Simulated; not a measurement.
# V_O (site 2) (+1) in a 64-atom cell of LiLaO2 (P2_1/c)

Aim: the structure, spin and electronic states of V_O (site 2) in LiLaO2 (P2_1/c) with charge +1. The model is a cell of 64 host atoms with 1 O taken out.

Main program and level: unnamed code; plane-wave PAW DFT, PBEsol; relaxation and single points of a defect supercell at fixed charge in a uniform background.

## 1. The structure

The cell holds 63 atoms: 16 Li, 16 La and 31 O. Cell: a = 10.981 Å, b = 9.563 Å, c = 10.981 Å, α = 111.2°, β = 111.8°, γ = 111.1°. It derives from LiLaO2 (space group P2_1/c). Nearest the centre at fractional (0.388, 0.303, 0.175): Li14 at 2.13 Å, Li1 at 2.13 Å, La18 at 2.46 Å, La29 at 2.48 Å, La28 at 2.53 Å, La21 at 2.54 Å, O33 at 2.92 Å, O36 at 2.92 Å. The cell carries charge +1.

Known beforehand: the electronic dielectric constant, (4.50, 4.58, 4.51), and the static one, principal values (19.87, 20.07, 24.42), from a response run on this crystal (DFPT, PBEsol) at that run's own cell.

The cell's shortest repeat is 9.6 Å.

The total moment is held at 1 μB.

## 2. Relaxing the atoms, PBEsol

Each atom starts 0.05 Å or so off its site in a random direction. Forces are taken at one point at (¼, ¼, ¼). The cell holds 1 electron fewer than the neutral one, with a uniform background that keeps it neutral on the whole. The electron count is odd, so at least one spin is unpaired; this run locks the moment at 1 μB.

The input, qp1_M1.relax/input.yaml:

```yaml
crystal:
  lattice:
    - [-7.10172383, 6.15869257, 5.67639954]
    - [4.55785073, -6.15869257, 5.72242795]
    - [7.10172383, 6.15869257, -5.67639954]
  atoms:
    - { symbol: Li, position: [0.33570452, 0.3238903, 0.34722589] }
    - { symbol: Li, position: [0.33570452, 0.8238903, 0.84722589] }
    - { symbol: Li, position: [0.83570452, 0.3238903, 0.84722589] }
    - { symbol: Li, position: [0.83570452, 0.8238903, 0.34722589] }
    - { symbol: Li, position: [0.02333559, 0.4261097, 0.26181421] }
    - { symbol: Li, position: [0.02333559, 0.9261097, 0.76181421] }
    - { symbol: Li, position: [0.52333559, 0.4261097, 0.76181421] }
    - { symbol: Li, position: [0.52333559, 0.9261097, 0.26181421] }
    - { symbol: Li, position: [0.16429548, 0.1761097, 0.65277411] }
    - { symbol: Li, position: [0.16429548, 0.6761097, 0.15277411] }
    - { symbol: Li, position: [0.66429548, 0.1761097, 0.15277411] }
    - { symbol: Li, position: [0.66429548, 0.6761097, 0.65277411] }
    - { symbol: Li, position: [0.47666441, 0.0738903, 0.73818579] }
    - { symbol: Li, position: [0.47666441, 0.5738903, 0.23818579] }
    - { symbol: Li, position: [0.97666441, 0.0738903, 0.23818579] }
    - { symbol: Li, position: [0.97666441, 0.5738903, 0.73818579] }
    - { symbol: La, position: [0.31346854, 0.49787746, 0.61403179] }
    - { symbol: La, position: [0.31346854, 0.99787746, 0.11403179] }
    - { symbol: La, position: [0.81346854, 0.49787746, 0.11403179] }
    - { symbol: La, position: [0.81346854, 0.99787746, 0.61403179] }
    - { symbol: La, position: [0.11615433, 0.25212254, 0.06559107] }
    - { symbol: La, position: [0.11615433, 0.75212254, 0.56559107] }
    - { symbol: La, position: [0.61615433, 0.25212254, 0.56559107] }
    - { symbol: La, position: [0.61615433, 0.75212254, 0.06559107] }
    - { symbol: La, position: [0.18653146, 0.00212254, 0.38596821] }
    - { symbol: La, position: [0.18653146, 0.50212254, 0.88596821] }
    - { symbol: La, position: [0.68653146, 0.00212254, 0.88596821] }
    - { symbol: La, position: [0.68653146, 0.50212254, 0.38596821] }
    - { symbol: La, position: [0.38384567, 0.24787746, 0.93440893] }
    - { symbol: La, position: [0.38384567, 0.74787746, 0.43440893] }
    - { symbol: La, position: [0.88384567, 0.24787746, 0.43440893] }
    - { symbol: La, position: [0.88384567, 0.74787746, 0.93440893] }
    - { symbol: O, position: [0.12729314, 0.05250471, 0.16469353] }
    - { symbol: O, position: [0.12729314, 0.55250471, 0.66469353] }
    - { symbol: O, position: [0.62729314, 0.05250471, 0.66469353] }
    - { symbol: O, position: [0.62729314, 0.55250471, 0.16469353] }
    - { symbol: O, position: [0.11218881, 0.19749529, 0.82478842] }
    - { symbol: O, position: [0.11218881, 0.69749529, 0.32478842] }
    - { symbol: O, position: [0.61218881, 0.19749529, 0.32478842] }
    - { symbol: O, position: [0.61218881, 0.69749529, 0.82478842] }
    - { symbol: O, position: [0.37270686, 0.44749529, 0.83530647] }
    - { symbol: O, position: [0.37270686, 0.94749529, 0.33530647] }
    - { symbol: O, position: [0.87270686, 0.44749529, 0.33530647] }
    - { symbol: O, position: [0.87270686, 0.94749529, 0.83530647] }
    - { symbol: O, position: [0.38781119, 0.80250471, 0.67521158] }
    - { symbol: O, position: [0.88781119, 0.30250471, 0.67521158] }
    - { symbol: O, position: [0.88781119, 0.80250471, 0.17521158] }
    - { symbol: O, position: [0.08328271, 0.18499896, 0.47130777] }
    - { symbol: O, position: [0.08328271, 0.68499896, 0.97130777] }
    - { symbol: O, position: [0.58328271, 0.18499896, 0.97130777] }
    - { symbol: O, position: [0.58328271, 0.68499896, 0.47130777] }
    - { symbol: O, position: [0.28630881, 0.06500104, 0.64828375] }
    - { symbol: O, position: [0.28630881, 0.56500104, 0.14828375] }
    - { symbol: O, position: [0.78630881, 0.06500104, 0.14828375] }
    - { symbol: O, position: [0.78630881, 0.56500104, 0.64828375] }
    - { symbol: O, position: [0.41671729, 0.31500104, 0.52869223] }
    - { symbol: O, position: [0.41671729, 0.81500104, 0.02869223] }
    - { symbol: O, position: [0.91671729, 0.31500104, 0.02869223] }
    - { symbol: O, position: [0.91671729, 0.81500104, 0.52869223] }
    - { symbol: O, position: [0.21369119, 0.43499896, 0.35171625] }
    - { symbol: O, position: [0.21369119, 0.93499896, 0.85171625] }
    - { symbol: O, position: [0.71369119, 0.43499896, 0.85171625] }
    - { symbol: O, position: [0.71369119, 0.93499896, 0.35171625] }
  host:
    repeats: [1, 1, 1]
    atoms:
      - { symbol: Li, position: [0.33570452, 0.3238903, 0.34722589] }
      - { symbol: Li, position: [0.33570452, 0.8238903, 0.84722589] }
      # ... 62 more atoms of the perfect host
total_charge: 1
basis:
  ecutwfc: 420
  xc_grid: 2
hamiltonian:
  xc: pbesol
kpoints:
  mp_grid: { grid: [1, 1, 1], shift: [0.25, 0.25, 0.25] }
magnetization:
  spin_polarized: true
  initial_magnetization: 1
  spin_locking: { lock_magnetization: hard }
scf:
  occupations: { method: fixed }
  max_iter: 80
output:
  forces: true
  charged_corrections:
    epsilon: [4.5, 4.58, 4.51]
    static_epsilon: [[20.94, 0.0, 1.74], [0.0, 19.87, 0.0], [1.74, 0.0, 23.55]]
    defect_position: [0.387811, 0.302505, 0.175212]
relax:
  f_tol: 0.02
  max_steps: 80
  random_displacement: { amplitude: 0.05, seed: 8611 }
checkpoint:
  write: "../qp1_M1.relax.run"
  compress: false
  write_wavefunctions: true
  write_every: 100000
```

On the command line:

```
> dft run input.yaml --threads 4 --pin off --max-ram 7536MiB --backend cpu --events-out ev --progress --plain --runs-dir out
```

Numbers of over 12 decimals in the logs are rounded to 6 here.

What it wrote:

```text
[... repeated set-up lines and file paths are left out, and long positions are rounded to six places ...]
Engine: dft, x86_64-unknown-linux-gnu
Pseudopotentials: kind: paw
Pseudopotential: Li, paw, valence charge 3, recommended cutoff 420 eV (normal), Li.paw
Pseudopotential: La, paw, valence charge 11, recommended cutoff 420 eV (normal), La.paw
Pseudopotential: O, paw, valence charge 6, recommended cutoff 420 eV (normal), O.paw
Functional definition: PBEsol
  exchange = pbesol_x
  correlation = pbesol_c
Crystal: 63 atoms, lattice volume = 819.245 Å³
Basis set: ecut = 420 eV, 16015 PW (Γ), exchange–correlation on 150×128×150 points (8 copies of the dense FFT grid, shifted against one another)
Bands: 268, of which v1, the nominal top of the filled ones, is band 205 counted from 1 (204 counted from 0)
Symmetry: 1 space group operations
k-points: 1
Non-local potential: Li, projectors of the file, l = 0: 3, l = 1: 2, l = 2: 1
Non-local potential: La, projectors of the file, l = 0: 3, l = 1: 2, l = 2: 2, l = 3: 3
Non-local potential: O, projectors of the file, l = 0: 2, l = 1: 2, l = 2: 1
PAW form: soft (Blöchl's): semilocal exchange-correlation on the pseudo side does not see the compensation charge
PAW frozen core: La, regenerated for the run's functional, and the local potential with it (the file was generated under x = pbe(κ = 0.804, μ = 0.219515), c = pbe(β = 0.066725))
PAW frozen core: O, regenerated for the run's functional, and the local potential with it (the file was generated under x = pbe(κ = 0.804, μ = 0.219515), c = pbe(β = 0.066725))
PAW one-centre angular grid: Li, 110 points (default); XC on 64 Gauss nodes
PAW one-centre angular grid: La, 590 points (default); XC on 64 Gauss nodes
PAW one-centre angular grid: O, 110 points (default); XC on 64 Gauss nodes
Initial density: superposition of atomic densities (chi_scale 0.1, normalization cell, long waves kept (reshape's long-wave potential 0.24 eV rms))
Starting moments: Σ|m| = 1 μB on 63 of 63 sites
Initial wavefunctions: pseudopotential atomic-orbital guess
Functional: x = pbesol(κ = 0.804, μ = 0.123457), c = pbesol(β = 0.046)
SCF iter   1: F=—  HF=-119328.864686 eV  |F-HF|=—  |Δ(HF+E_count)|=         —  Δρ=3.32e-2 (↑3.32e-2 ↓3.27e-2)  dr2=3.87e1  dr2_m=5.50e-2  M=1.000 μB ∫|m|=1.044 μB  β_m=0.30  ethr=3.10e-3  ⟨swp⟩=4.0  Hψ=1774  notcnv=0  defer=118
preconditioner: auto → Resta (q_TF=auto, 2.430 Å⁻¹)  ε∞=5.9  [insulator: Δε(μ)=0.868 eV  Ē_g=10.855 eV  n_scr=194 (ndim 8)  ℏωp=24.1 eV  f_vac=0.000  ε∞_Penn≈5.9]
spin=Collinear: Resta preconditioning applied to the charge; magnetization (m = ρ↑ − ρ↓) channel mixes plain (no charge-response kernel on spin).
SCF iter   2: F=—  HF=-119323.218564 eV  |F-HF|=—  |Δ(HF+E_count)|=    5.65e0  Δρ=1.49e-2 (↑1.47e-2 ↓1.49e-2)  dr2=9.25e0  dr2_m=3.63e-2  M=1.000 μB ∫|m|=1.046 μB  β_m=0.39  ethr=3.10e-3  ⟨swp⟩=5.0  Hψ=770  notcnv=0  defer=120
SCF iter   3: F=—  HF=-119322.460333 eV  |F-HF|=—  |Δ(HF+E_count)|=   7.58e-1  Δρ=8.93e-3 (↑8.74e-3 ↓8.93e-3)  dr2=3.43e0  dr2_m=1.22e-2  M=1.000 μB ∫|m|=1.044 μB  β_m=0.62  ethr=2.26e-3  ⟨swp⟩=4.0  Hψ=725  notcnv=0  defer=121
SCF iter   4: F=—  HF=-119322.205902 eV  |F-HF|=—  |Δ(HF+E_count)|=   2.54e-1  Δρ=2.07e-3 (↑2.05e-3 ↓2.07e-3)  dr2=1.61e-1  dr2_m=2.33e-4  M=1.000 μB ∫|m|=1.053 μB  β_m=0.71  ethr=8.40e-4  ⟨swp⟩=4.5  Hψ=1121  notcnv=0  defer=123
SCF iter   5: F=—  HF=-119322.233363 eV  |F-HF|=—  |Δ(HF+E_count)|=   2.75e-2  Δρ=1.50e-3 (↑1.50e-3 ↓1.49e-3)  dr2=6.98e-2  dr2_m=6.81e-5  M=1.000 μB ∫|m|=1.049 μB  β_m=0.66  ethr=3.93e-5  ⟨swp⟩=4.0  Hψ=751  notcnv=0  defer=123
SCF iter   6: F=—  HF=-119322.230879 eV  |F-HF|=—  |Δ(HF+E_count)|=   2.48e-3  Δρ=4.10e-4 (↑3.97e-4 ↓4.10e-4)  dr2=4.84e-3  dr2_m=1.70e-5  M=1.000 μB ∫|m|=1.048 μB  β_m=0.74  ethr=1.71e-5  ⟨swp⟩=3.0  Hψ=748  notcnv=0  defer=123
SCF iter   7: F=—  HF=-119322.232549 eV  |F-HF|=—  |Δ(HF+E_count)|=   1.67e-3  Δρ=1.26e-4 (↑1.26e-4 ↓1.26e-4)  dr2=6.61e-4  dr2_m=7.54e-7  M=1.000 μB ∫|m|=1.047 μB  β_m=0.82  ethr=1.18e-6  ⟨swp⟩=2.0  Hψ=809  notcnv=0  defer=123
SCF iter   8: F=—  HF=-119322.232732 eV  |F-HF|=—  |Δ(HF+E_count)|=   1.83e-4  Δρ=6.61e-5 (↑6.61e-5 ↓6.59e-5)  dr2=1.38e-4  dr2_m=9.03e-8  M=1.000 μB ∫|m|=1.047 μB  β_m=0.80  ethr=1.62e-7  ⟨swp⟩=2.0  Hψ=781  notcnv=0  defer=123
SCF iter   9: F=—  HF=-119322.232731 eV  |F-HF|=—  |Δ(HF+E_count)|=   6.72e-7  Δρ=4.04e-5 (↑4.02e-5 ↓4.04e-5)  dr2=5.04e-5  dr2_m=2.25e-8  M=1.000 μB ∫|m|=1.047 μB  β_m=0.72  ethr=3.37e-8  ⟨swp⟩=2.0  Hψ=754  notcnv=0  defer=123
SCF iter  10: F=-119322.232726 eV  HF=-119322.232726 eV  |F-HF|=1.48e-7  |Δ(HF+E_count)|=   5.42e-6  Δρ=7.64e-6 (↑7.36e-6 ↓7.64e-6)  dr2=2.36e-6  dr2_m=2.91e-9  M=1.000 μB ∫|m|=1.047 μB  ethr=2.44e-9  ⟨swp⟩=2.0  Hψ=1559  notcnv=0
SCF 1 converged in 10 iterations: F = -119322.232726 eV  dr2 = 2.36e-6
  greatest PAW one-centre occupation: 1.000 electrons in one spin orbital (limit 2), on the Li atom at site 3 (counted from 0), in its partial waves of l = 0
relax step   1: F+E_penalty+E_count = -119322.23272599 eV  Δ(F+E_penalty+E_count) = +0.000e0 eV  max|allowed force component| = 1.615e0 eV/Å  Δτ_max = 0.0000 Å  (10 SCF iters, dr2 threshold 1.00e-5 eV, accepted)
[... the SCF cycles and remarks between the steps are left out from here to the last step ...]
relax step   2: F+E_penalty+E_count = -119323.01132195 eV  Δ(F+E_penalty+E_count) = -7.786e-1 eV  max|allowed force component| = 1.138e0 eV/Å  Δτ_max = 0.1982 Å  (7 SCF iters, dr2 threshold 1.00e-4 eV, accepted)
relax step   3: F+E_penalty+E_count = -119323.48128074 eV  Δ(F+E_penalty+E_count) = -4.700e-1 eV  max|allowed force component| = 2.442e-1 eV/Å  Δτ_max = 0.2000 Å  (6 SCF iters, dr2 threshold 8.09e-5 eV, accepted)
relax step   4: F+E_penalty+E_count = -119323.53138372 eV  Δ(F+E_penalty+E_count) = -5.010e-2 eV  max|allowed force component| = 1.710e-1 eV/Å  Δτ_max = 0.0843 Å  (7 SCF iters, dr2 threshold 3.73e-6 eV, accepted)
relax step   5: F+E_penalty+E_count = -119323.55913027 eV  Δ(F+E_penalty+E_count) = -2.775e-2 eV  max|allowed force component| = 1.199e-1 eV/Å  Δτ_max = 0.1110 Å  (7 SCF iters, dr2 threshold 1.83e-6 eV, accepted)
relax step   6: F+E_penalty+E_count = -119323.57036009 eV  Δ(F+E_penalty+E_count) = -1.123e-2 eV  max|allowed force component| = 7.289e-2 eV/Å  Δτ_max = 0.0829 Å  (5 SCF iters, dr2 threshold 7.06e-6 eV, accepted)
relax step   7: F+E_penalty+E_count = -119323.57509313 eV  Δ(F+E_penalty+E_count) = -4.733e-3 eV  max|allowed force component| = 1.283e-2 eV/Å  Δτ_max = 0.0238 Å  (6 SCF iters, dr2 threshold 1.96e-6 eV, accepted)
iter 1 solved again at ethr=3.38e-10 eV; its pass at ethr=3.10e-3 eV (dr2=1.38e-6 eV) is discarded
SCF iter   1: F=—  HF=-119323.575094 eV  |F-HF|=—  |Δ(HF+E_count)|=         —  Δρ=6.88e-6 (↑6.86e-6 ↓6.88e-6)  dr2=1.38e-6  dr2_m=3.78e-10  M=1.000 μB ∫|m|=1.035 μB  β_m=0.30  ethr=3.38e-10  ⟨swp⟩=1.0  Hψ=1220  notcnv=0  defer=110
SCF iter   2: F=—  HF=-119323.575094 eV  |F-HF|=—  |Δ(HF+E_count)|=   2.07e-7  Δρ=2.10e-6 (↑2.07e-6 ↓2.10e-6)  dr2=1.60e-7  dr2_m=2.34e-10  M=1.000 μB ∫|m|=1.035 μB  β_m=0.35  ethr=3.38e-10  ⟨swp⟩=2.0  Hψ=612  notcnv=0  defer=110
SCF iter   3: F=-119323.575094 eV  HF=-119323.575094 eV  |F-HF|=2.91e-8  |Δ(HF+E_count)|=   2.77e-8  Δρ=1.21e-6 (↑1.19e-6 ↓1.21e-6)  dr2=6.44e-8  dr2_m=1.15e-10  M=1.000 μB ∫|m|=1.035 μB  ethr=2.44e-11  ⟨swp⟩=3.0  Hψ=1140  notcnv=0
SCF 8 converged in 3 iterations: F = -119323.575094 eV  dr2 = 6.44e-8
relax step   8: F+E_penalty+E_count = -119323.57509402 eV  Δ(F+E_penalty+E_count) = -8.904e-7 eV  max|allowed force component| = 1.280e-2 eV/Å  Δτ_max = 0.0000 Å  (3 SCF iters, accepted)
NSCF: frozen V_eff on 1 k-points
the band table was solved once a step of the walk had ended and its energy, with any forces and stress, was formed, with the checks that follow a solve (2772 applications of the Hamiltonian). They found nothing against the state; [...]
SCF converged after 3 iterations
Magnetization: 1.0000 μB (205.0000 up, 204.0000 down)
Absolute magnetization: 1.0359 μB (∫|ρ↑−ρ↓|, with the PAW one-centre terms)
Spin contamination: 0.0020 ħ² per cell (⟨S²⟩ above its minimum at these occupations)
Per-site moments (μB) at R_I (Å): [(0.00817337, 0.764931), (1.3924606918991325e-5, 0.787024), (5.410229780148414e-5, 0.790768), [... 60 left out ...]
Free energy (F): -119323.575094 eV
Harris-Foulkes:  -119323.575094 eV  (|F-HF|=2.91e-8)
Internal energy: -119323.575094 eV  (E = F + TS)
E sigma→0 (E₀):  -119323.575094 eV
Fermi energy:    10.953417 (↑ 10.953417, ↓ 8.439336) eV
--- Per-component energies (eV) ---
  E_band       = -1318.135791
  E_kinetic    = 8882.197548
  E_local      = -16235.415515  (includes V_loc(G=0)·N_el)
  E_nonlocal   = 2534.076690
  E_hartree    = 5681.971777
  E_xc         = -4677.172992
  E_vxc        = -5521.071724  (∫ρ·V_xc dr)
  E_paw        = -90301.820680  (= ΣΔE_a)
  E_vpaw       = -2341.944325  (= ΣTr[D̂ρ^β])
  E_aug_tail   = 0.074943  (compensation charges beyond the density's cutoff)
  E_ewald      = -25211.292941
  E_core_change = 3.806076  (= ΣΔE_core)
  E_smearing   = -0.000000  (= −TS)
  E_closure    = 0.000000  (closes the sum)
  E_deformation_potential = 20.501500  (in the stress; not in F)
  Σ components = -119323.575094   (vs F -119323.575094, Δ=0.00e0)
--- Forces (eV/Å), atoms counted from 1 ---
  atom   1  Li    -0.00259501     0.00265439     0.00127412
  atom   2  Li     0.00473691    -0.00384149    -0.00001655
  [... 11 atoms left out ...]
  atom  14  Li     0.00061089     0.00581162    -0.00586297
  [... 3 atoms left out ...]
  atom  18  La     0.00536174    -0.00038655     0.00530703
  [... 2 atoms left out ...]
  atom  21  La     0.00002967    -0.00617959    -0.00269111
  [... 6 atoms left out ...]
  atom  28  La    -0.00327201    -0.00142115     0.00291260
  atom  29  La     0.00040323    -0.01160635    -0.00483687
  [... 3 atoms left out ...]
  atom  33  O      0.00553069    -0.00017136     0.00554503
  [... 2 atoms left out ...]
  atom  36  O     -0.00408691     0.00769826    -0.00918573
  [... 14 atoms left out ...]
  atom  51  O     -0.00811872     0.00619689    -0.00251463
  [... 9 atoms left out ...]
  atom  61  O      0.00383017     0.00895647    -0.00053192
  [... 2 atoms left out ...]
  max |Σ_I F_I| component: 3.51e-5 eV/Å
--- Charged-cell corrections in eV (Makov–Payne, q = +1.000 e, ε = [[20.940, 0.000, 1.740], [0.000, 19.870, 0.000], [1.740, 0.000, 23.550]]) ---
  F (periodic)     = -119323.575094  (uncorrected; the corrections below are reported, never added to it)
  E_corr1          = +0.103348  (monopole, q²α_M/2ε̄L, of the cell on which ε is isotropic)
  F Makov-Payne    = -119323.471746  (F + E_corr1; no measured alignment; for a localised charge, not one spread in a band: unchecked)
  no potential alignment in this run, which stands beside a crystal: run the host's input off dft write-host-input, and read the two finished runs by dft place-levels (neither reads a slab, a wire or a sheet, whose cell leaves a vacuum)
--- Band table (eV) ---
  k-point 0 ↑: bands = ["-34.0774", "-34.0594", "-34.0519", "-34.0413", [... 260 left out ...] "13.9379", "13.9419", "13.9467", "13.9555"]
  k-point 0 ↓: bands = ["-34.0773", "-34.0593", "-34.0518", "-34.0412", [... 260 left out ...] "13.9453", "13.9513", "13.9563", "13.9621"]
--- Relaxed structure (8 steps of the walk, 8 accepted, 0 SCFs on fresh bases) ---
  F+E_penalty+E_count = -119323.57509402 eV   max|allowed force component| = 1.280e-2 eV/Å
  atoms:
    - { symbol: Li, position: [0.317777, 0.309445, 0.350377] }
    - { symbol: Li, position: [0.340809, 0.829320, 0.849541] }
    [... 11 atoms left out ...]
    - { symbol: Li, position: [0.519393, 0.643254, 0.257689] }
    [... 3 atoms left out ...]
    - { symbol: La, position: [0.309838, 0.984446, 0.110069] }
    [... 2 atoms left out ...]
    - { symbol: La, position: [0.112611, 0.255292, 0.064794] }
    [... 6 atoms left out ...]
    - { symbol: La, position: [0.695514, 0.511291, 0.393551] }
    - { symbol: La, position: [0.385661, 0.248380, 0.927532] }
    [... 3 atoms left out ...]
    - { symbol: O, position: [0.134932, 0.058169, 0.164751] }
    [... 2 atoms left out ...]
    - { symbol: O, position: [0.623168, 0.547918, 0.165293] }
    [... 14 atoms left out ...]
    - { symbol: O, position: [0.586673, 0.684863, 0.469042] }
    [... 9 atoms left out ...]
    - { symbol: O, position: [0.218918, 0.942308, 0.857398] }
    [... 2 atoms left out ...]
```

The job ended after 2.7 min (4 threads of Intel Xeon Platinum 8259CL at 2.50GHz (Skylake/Cascade Lake), shared host; peak memory 2.6 GiB).

Relaxation path:

```csv
step,energy less that of the first step (eV),largest force component (eV/Å)
1,0.0000,1.6152
2,-0.7786,1.1376
3,-1.2486,0.2442
4,-1.2987,0.1710
5,-1.3264,0.1199
6,-1.3376,0.0729
7,-1.3424,0.0128
8,-1.3424,0.0128
```

The atoms that moved most (Å, from the sites as typed, ahead of the random displacement, the mean shift of all atoms taken out):

```csv
atom,dx,dy,dz,length
Li14,0.149,-0.045,0.528,0.550
Li1,0.082,-0.003,-0.203,0.219
O63,-0.022,-0.020,-0.119,0.122
La18,-0.065,0.035,-0.076,0.106
Li9,-0.022,-0.027,-0.095,0.101
La29,-0.061,-0.035,0.051,0.087
O33,-0.030,0.011,0.074,0.081
La28,0.030,0.044,0.059,0.080
```

The largest force component ends at 0.0128 eV/Å, within the tolerance of 0.02 eV/Å. The energy fell by 1.34 eV, counted from the randomly displaced start.

Neighbours of the ideal centre at the end:

```csv
atom,distance (Å)
Li1,2.310
La29,2.567
La18,2.567
La21,2.590
La28,2.611
Li14,2.651
O33,2.842
O36,2.868
```

[end of part 1 of 2]

[Logs are printed without paths, hosts, clocks, repeated set-up lines and the standing remarks that a program may print on its own settings, such as how far it seeks lower states.]

[Hosts, paths, dates, database ids (printed as entryN), source tags and the programs' standing remarks are cut or masked in the printed files.]

[A defect's name tells the site on which it was built; relaxed atoms can leave that site.]

[For some hosts the program warned that the k-mesh of the response run may be too coarse for force constants and the static dielectric constant; such warnings are not shown here.]
